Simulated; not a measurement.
# Self-trapping of an added electron in AlCuCl4 (P-42c), part 2 of 2

Aim: find out whether an added electron stays on one Cu atom in AlCuCl4 (P-42c) by distorting the lattice there, how its energy compares with the band edge, and how the answer depends on the level of theory. The model is a cell of 48 host atoms.

Plane-wave PAW DFT, PBE0 form with 0.315 exact exchange; relaxation of all atoms of a supercell at fixed charge in a uniform background; PAW set soft_1.

So far. Step 2 (Relaxation with the electron, PBE0 (α = 0.315)): The sizes of the moments in the atoms' spheres add to about 0.3 μB, shared by more than 30 atoms in effect: the carrier has spread out.

In doubt: a hybrid run on one k-point (step 4), which bears on gaps, levels and energies.

## 4. States in the gap, PBE0 (α = 0.315)

Level of this step: plane-wave PAW DFT, PBE0 form with 0.315 exact exchange; single point of a supercell at fixed charge in a uniform background; PAW set soft_1.

A single point on the relaxed atoms asks for the levels and how far each is spread.

The input, qm1_M1_trap.hyb/input.yaml:

```yaml
crystal:
  checkpoint: "../qm1_M1_trap.hrelax.run"
  host: checkpoint
total_charge: -1
basis:
  ecutwfc: 420
  xc_grid: 2
hamiltonian:
  xc: { preset: pbe0, exx: 0.315 }
  pseudopotentials: { kind: paw, paw: { folder: soft_1 } }
kpoints:
  mp_grid: { grid: [1, 1, 1] }
magnetization:
  spin_polarized: true
  initial_magnetization: 1
  spin_locking: { lock_magnetization: hard }
scf:
  occupations: { method: fixed }
  max_iter: 80
output:
  forces: true
  charged_corrections:
    epsilon: [3.12, 3.12, 3.29]
    static_epsilon: [4.27, 4.27, 5.44]
    defect_position: [0.25, 0.75, 0.5]
  eigenvalues: true
  eigenstates: { localisation: true }
  populations: true
  efg: {}
  write_density: true
  write_potential: true
  volumetric_format: npy
checkpoint:
  read: "../qm1_M1_trap.hrelax.run"
  write: "../qm1_M1_trap.hyb.run"
  compress: false
  write_wavefunctions: true
  write_every: 100000
```

The run is started by

```
$ dft run input.yaml --threads 8 --pin off --max-ram 17899MiB --backend cpu --events-out ev --progress --plain --runs-dir out
```

Numbers of over 12 decimals in the logs are rounded to 6 here.

Log:

```text
[...]
crystal.checkpoint: the structure is that of <dir>, a `relax` run, at its step 4: its result, under {"exchange":"pbe","correlation":"pbe","exx":{"coeff":0.315,"omega":null}} at a charge of -1 e; 48 atoms read, 1 with a starting moment; [...]
[...]
Crystal: 48 atoms, lattice volume = 1158.202 Å³
Basis set: ecut = 420 eV, 22517 PW (Γ), exchange–correlation on 180×180×180 points (8 copies of the dense FFT grid, shifted against one another)
Bands: 249, of which v1, the nominal top of the filled ones, is band 201 counted from 1 (200 counted from 0)
Symmetry: 1 space group operations
[...]
k-points: 1
[...]
Stability of the state it starts from, as read at its close in the collinear treatment: not read, because the functional holds exact exchange (a hybrid, or Hartree-Fock), whose exchange loop this test does not read (fock_operator); its run was given moments
[...]
Frozen-core exchange: fock
[...]
SCF iter   2: F=-91933.530860 eV  HF=-91933.530860 eV  |F-HF|=8.73e-11  |Δ(HF+E_count)|=  1.46e-11  Δρ=2.25e-7 (↑2.10e-7 ↓2.25e-7)  dr2=1.66e-10  dr2_m=4.11e-10  M=1.000 μB ∫|m|=1.118 μB  ethr=8.42e-12 (applied; sched 1.00e-12)  ⟨swp⟩=11.0  Hψ=1157  notcnv=0
SCF 1 converged in 2 iterations: F = -91933.530860 eV  dr2 = 1.66e-10
[...]
hybrid outer 1: dexx = +2.292e-11 eV, tail = 1.79e-9 eV
[...]
SCF 2 converged in 3 iterations: F = -91933.530860 eV  dr2 = 1.12e-11
[...]
atom  14  Cu V_zz =    -0.026550   η = 0.7413   by run symmetry: allowed
[...]
atom  22  Cl V_zz =   +11.627203   η = 0.7462   by run symmetry: allowed
[...]
atom  26  Cl V_zz =   +11.611590   η = 0.7522   by run symmetry: allowed
[...]
atom  30  Cl V_zz =   +11.595538   η = 0.7553   by run symmetry: allowed
[...]
atom  34  Cl V_zz =   +11.602814   η = 0.7528   by run symmetry: allowed
[...]
atom  46  Cl V_zz =   +11.607756   η = 0.7514   by run symmetry: allowed
[...]
F Makov-Payne    = n/a  (the rows are of the electrons' constant alone; dft place-levels tells what screens the charge)
[...]
--- Band table (eV) ---
[...]
--- Löwdin populations: 48 sites ---
  site symbol       q [e]    m [muB]
     0     Al      2.1098     0.0342
     1     Al      2.1101     0.0344
  [... 1 atom left out ...]
     3     Al      2.1100     0.0343
     4     Al      2.1099     0.0343
     5     Al      2.1099     0.0343
  [... 7 atoms left out ...]
    13     Cu     18.4025     0.0598
  [... 7 atoms left out ...]
    21     Cl      7.3246     0.0065
  [... 3 atoms left out ...]
    25     Cl      7.3242     0.0066
  [... 3 atoms left out ...]
    29     Cl      7.3242     0.0066
  [... 3 atoms left out ...]
    33     Cl      7.3244     0.0066
  [... 11 atoms left out ...]
    45     Cl      7.3243     0.0066
  [... 2 atoms left out ...]
  spilling = 0.006298 (of n_electrons = 401.000000)
[key lines of the parts left out:]
Magnetization: 1.0000 μB (201.0000 up, 200.0000 down)
Free energy (F): -91933.530860 eV
Fermi energy:    6.281033 (↑ 6.281033, ↓ 1.430368) eV
```

Elapsed: 68 s, on 8 threads of Arm Neoverse V2, shared host; peak memory 3 GiB.

From eigenstates.tsv, first k-point; energies on the run's zero. The participation number counts the atoms that a state is spread over, of 48; bands count from 0.

| spin | band | energy (eV) | occupation | participation | largest share on | share |
| --- | --- | --- | --- | --- | --- | --- |
| down | 194 | 1.258 | 1.00 | 13.9 | Cu10 | 0.10 |
| down | 195 | 1.258 | 1.00 | 13.9 | Cu16 | 0.10 |
| down | 196 | 1.273 | 1.00 | 8.0 | Cu14 | 0.19 |
| down | 197 | 1.274 | 1.00 | 11.9 | Cu9 | 0.14 |
| down | 198 | 1.278 | 1.00 | 7.8 | Cu13 | 0.22 |
| down | 199 | 1.430 | 1.00 | 15.4 | Cu13 | 0.09 |
| down | 200 | 7.364 | 0.00 | 46.3 | Cu14 | 0.03 |
| down | 201 | 8.767 | 0.00 | 45.6 | Al2 | 0.03 |
| down | 202 | 8.788 | 0.00 | 44.6 | Al8 | 0.04 |
| down | 203 | 8.788 | 0.00 | 44.6 | Al4 | 0.04 |
| down | 204 | 8.873 | 0.00 | 30.4 | Cu14 | 0.06 |
| up | 195 | 1.256 | 1.00 | 13.9 | Cu16 | 0.10 |
| up | 196 | 1.272 | 1.00 | 7.3 | Cu10 | 0.19 |
| up | 197 | 1.274 | 1.00 | 11.1 | Cu9 | 0.16 |
| up | 198 | 1.277 | 1.00 | 7.0 | Cu13 | 0.24 |
| up | 199 | 1.430 | 1.00 | 15.4 | Cu13 | 0.09 |
| up | 200 | 6.281 | 1.00 | 46.2 | Cu14 | 0.03 |
| up | 201 | 8.714 | 0.00 | 45.6 | Al2 | 0.03 |
| up | 202 | 8.730 | 0.00 | 44.5 | Al8 | 0.04 |
| up | 203 | 8.731 | 0.00 | 44.5 | Al4 | 0.04 |
| up | 204 | 8.790 | 0.00 | 30.3 | Cu14 | 0.06 |
| up | 205 | 8.865 | 0.00 | 25.0 | Cu9 | 0.08 |

Under PBE0 form with 0.315 exact exchange at the zone centre alone, the highest filled state is spin up, spread over 46 of 48 atoms, and the lowest empty one, 1.08 eV above it, is spin down, spread over 46 of 48 atoms.

Löwdin populations of the atoms near the centre, and their excess over far atoms of the same element, which can also hold differences between inequivalent host sites (the log counts sites from 0):

| atom | distance from the centre (Å) | electrons | excess |
| --- | --- | --- | --- |
| Cu14 | 0.00 | 18.402 | 0.000 |
| Cl30 | 2.34 | 7.324 | 0.000 |
| Cl34 | 2.34 | 7.324 | 0.000 |
| Cl46 | 2.34 | 7.324 | 0.000 |
| Cl26 | 2.35 | 7.324 | 0.000 |
| Al6 | 3.66 | 2.110 | 0.000 |
| Al5 | 3.66 | 2.110 | 0.000 |
| Al4 | 3.66 | 2.110 | 0.000 |

Spin density in the ab plane at fractional z = 0.500, through the centre, with atoms of Cu and Cl within 0.45 Å of it.

Ten even steps from '0' (-3.74 × 1e-3 e/Å³) to '9' (5.32 × 1e-3 e/Å³), each cell a mean:
```
44443335644455675213544895345554444
44443448954444566777643454334555444
44444334544444455677643343344555555
55555544455544445556554443444555555
55566775356654444455554444444444445
45556773004544554445555444444443334
44455675313544796445555444444433356
64444556777643454334555444444434469
44444455677654343334555555544443345
45544444556554443444555555555555544
46654444455555444444444445555566753
03554455445555444444443334445567750
12543697444555444444433346444556663
77653444334555444444433459744445567
67654333334455555444443345444444456
56654443444455555555555544455444445
55555444444444445555566764466544444
45555444444443334445566761025544554
34555444444433346544455664114535985
34455544444443459844445567777534453
34455555544444345544444455676543343
44455555555555544455544445566554433
44444444555566764356544444555554444
44443333445556762014544554455554444
```
Columns run along a (12.5 Å), rows up along b (12.5 Å). Atoms in or near the plane, at fractional coordinates: Cu at (0.00, 0.50), Cu at (0.50, 0.00), Cu at (0.25, 0.75), Cu at (0.75, 0.25), Cl at (0.19, 0.95), Cl at (0.70, 0.45), Cl at (0.43, 0.68), Cl at (0.93, 0.18), Cl at (0.43, 0.18), Cl at (0.93, 0.68), Cl at (0.20, 0.45), Cl at (0.70, 0.95).

Valence density in the ab plane at fractional z = 0.500, through the centre, with atoms of Cu and Cl within 0.45 Å of it. It is the smooth field of the valence electrons, not physical close to the nuclei.

Ten steps, logarithmic in the rise over the least value, from '0' (0 e/Å³) to '9' (43 e/Å³), each cell a mean:
```
00012333210000015884112333200000000
00002323320000001221012323210000000
00001223210000000000001233210000000
00000011110000000000000011100000000
00000013441000000000000000000000000
00000026995111121000000000000012221
10000014785212333210000000000023332
21000000222112323310000000000013223
10000000000001233210000000000001232
10000000000000011100000000000000111
42000000000000000000000000000000124
97211121100000000000011221000000158
86312333210000000000013333200000037
22112322320000000000012323210000001
00001223210000000000001232210000000
00000011100000000000000011100000000
00000000000000000000000024431000000
00000000000001221000000138983111211
10000000000012333210000026873123332
21000000000012323210000001221113323
20000000000001223210000000000001233
00000000000000011100000000000000011
00000000000000013531000000000000000
00001221100000027984111211000000000
```
Columns run along a (12.5 Å), rows up along b (12.5 Å). Atoms in or near the plane, at fractional coordinates: Cu at (0.00, 0.50), Cu at (0.50, 0.00), Cu at (0.25, 0.75), Cu at (0.75, 0.25), Cl at (0.19, 0.95), Cl at (0.70, 0.45), Cl at (0.43, 0.68), Cl at (0.93, 0.18), Cl at (0.43, 0.18), Cl at (0.93, 0.68), Cl at (0.20, 0.45), Cl at (0.70, 0.95).

Electrostatic potential energy in the ab plane at fractional z = 0.500, through the centre, with atoms of Cu and Cl within 0.45 Å of it. With pseudopotentials it is smooth inside the atoms' cores, unlike the true potential.

Values in eV, 13 rows by 16 columns, each cell a mean:
```
  9   6 -29 -32   2   8   7 -13 -25  -2 -26 -32   0   8   9   9
  9   8  -3 -13   3   8   8   7   6   7  -3 -16   2   9   9   9
  8   8   5 -19 -17   5   7   7   8   8   9   9   9   8   6   6
  4   8   6 -21 -33  -3 -20 -23   3   8   9   9   9   6 -25 -25
  2   8   8   6   3   6 -11 -26  -1   8   9   9   9   8 -11 -23
 -7   7   8   8   8   8   8   7   8   9   8   8   8   8   5 -11
-37  -3 -13 -14   5   8   9   9   9   6 -17 -15   6   8   5 -28
 -4   4 -19 -33  -2   8   9   9   9   7 -20 -31   1   8   8   3
  8   8   7   4   7   9   8   8   8   8   5  -5   0   8   8   8
  7   8   9   9   9   7  -8  -5   7   8   4 -30 -34  -1  -4  -4
 -1   8   9   9   9   6 -26 -33   1   8   7  -4 -15   1 -25 -35
  5   9   9   9   9   8   2  -6   4   8   9   8   7   8   3  -5
  9   8   1   3   8   8   4 -27 -27   2   3   4   8   8   9   9
```
Columns run along a (12.5 Å; values clipped at the 3rd and 97th percentile), rows up along b (12.5 Å). Atoms in or near the plane, at fractional coordinates: Cu at (0.00, 0.50), Cu at (0.50, 0.00), Cu at (0.25, 0.75), Cu at (0.75, 0.25), Cl at (0.19, 0.95), Cl at (0.70, 0.45), Cl at (0.43, 0.68), Cl at (0.93, 0.18), Cl at (0.43, 0.18), Cl at (0.93, 0.68), Cl at (0.20, 0.45), Cl at (0.70, 0.95).

Uncorrected and at zero smearing, the relaxed cell and the carrier in the undistorted cell agree within 0.02 eV.

No level is given here: the program refused to align this charged cell with the host.

## 5. Relaxing again with PBEsol

As a control, the same structure relaxes without exact exchange or U. The start is the structure of PBE0 (α = 0.315), where the carrier had already spread, so this step is a weak test of trapping.

The input, qm1_M1_trap.semirelax/input.yaml:

```yaml
crystal:
  checkpoint: "../qm1_M1_trap.hrelax.run"
  host: checkpoint
total_charge: -1
basis:
  ecutwfc: 420
  xc_grid: 2
hamiltonian:
  xc: pbesol
  pseudopotentials: { kind: paw, paw: { folder: soft_1 }, xc_functional: pbe }
kpoints:
  mp_grid: { grid: [1, 1, 1] }
magnetization:
  spin_polarized: true
  initial_magnetization: 1
  spin_locking: { lock_magnetization: hard }
scf:
  occupations: { method: fermi_dirac, width: 0.01 }
  max_iter: 80
output:
  forces: true
  charged_corrections:
    epsilon: [3.12, 3.12, 3.29]
    static_epsilon: [4.27, 4.27, 5.44]
    defect_position: [0.25, 0.75, 0.5]
relax:
  f_tol: 0.02
  max_steps: 60
  escape_saddle: false
checkpoint:
  read: "../qm1_M1_trap.hrelax.run"
  write: "../qm1_M1_trap.semirelax.run"
  compress: false
  write_wavefunctions: true
  write_every: 100000
```

Run time: 25 s. Hardware: 8 threads; peak memory 2.3 GiB; 3.1 min of CPU time.

The relaxation took 4 steps and gained 0.24 eV, a gain that holds the host's own adjustment to the other functional too.

From the single point at the end of this step. The sizes of the moments in the atoms' spheres add to about 0.3 μB, shared by more than 30 atoms in effect: the carrier has spread out.

No level is given here: the program refused to align this charged cell with the host.

## 6. Atoms held, PBE0 (α = 0.35)

With the atoms held, the share of exact exchange is changed, to see how the carrier and its level follow it. The carrier had already spread in this structure, so this step can't test trapping.

The input, qm1_M1_trap.hyb2/input.yaml:

```yaml
crystal:
  checkpoint: "../qm1_M1_trap.hrelax.run"
  host: checkpoint
total_charge: -1
basis:
  ecutwfc: 420
  xc_grid: 2
hamiltonian:
  xc: { preset: pbe0, exx: 0.35 }
  pseudopotentials: { kind: paw, paw: { folder: soft_1 } }
kpoints:
  mp_grid: { grid: [1, 1, 1] }
magnetization:
  spin_polarized: true
  initial_magnetization: 1
  spin_locking: { lock_magnetization: hard }
scf:
  occupations: { method: fixed }
  max_iter: 80
output:
  forces: true
  charged_corrections:
    epsilon: [3.12, 3.12, 3.29]
    static_epsilon: [4.27, 4.27, 5.44]
    defect_position: [0.25, 0.75, 0.5]
  eigenvalues: true
  eigenstates: { localisation: true }
  populations: true
  efg: {}
  write_density: true
  write_potential: true
  volumetric_format: npy
checkpoint:
  read: "../qm1_M1_trap.hrelax.run"
  write: "../qm1_M1_trap.hyb2.run"
  compress: false
  write_wavefunctions: true
  write_every: 100000
```

Wall time 1.8 min (8 threads); peak memory 3.4 GiB; 14 min of CPU time.

The sizes of the moments in the atoms' spheres add to about 0.3 μB, shared by more than 30 atoms in effect: the carrier has spread out.

No level is given here: the program refused to align this charged cell with the host.

## 7. All levels of theory side by side

```
 level of theory    atoms  atoms that share the moment  localised  time for the trial state
PBE0 (α = 0.315)  relaxed                 more than 30         no                   7.2 min
          PBEsol  relaxed                 more than 30         no                      33 s
 PBE0 (α = 0.35)     held                 more than 30         no                   1.8 min
```

## 8. Outcome

```yaml
carrier_localised_pbe0: no
carrier_localised_pbesol: no
```

**Reading.** With PBE0 (α = 0.315) the electron did not stay localised from this start: it is shared by more than 30 of the 48 atoms in effect. It spreads at every relaxed level of theory in the table. Semilocal functionals favour spread carriers, so their answer alone decides nothing. A relaxation step took 90 s with PBE0 (α = 0.315) and 6.3 s with PBEsol. The point with the carrier in the undistorted cell ran without the search for lower states. One trial site was relaxed, so another site or form can lie lower. Limits: sampling at the zone centre alone can move energies of charged and open-shell states by tenths of an eV or more in cells of this size.

[Logs are printed without paths, hosts, clocks, repeated set-up lines and the standing remarks that a program may print on its own settings, such as how far it seeks lower states.]

[Hosts, paths, dates, database ids (printed as entryN), source tags and the programs' standing remarks are cut or masked in the printed files.]

[For some hosts the program warned that the k-mesh of the response run may be too coarse for force constants and the static dielectric constant; such warnings are not shown here.]
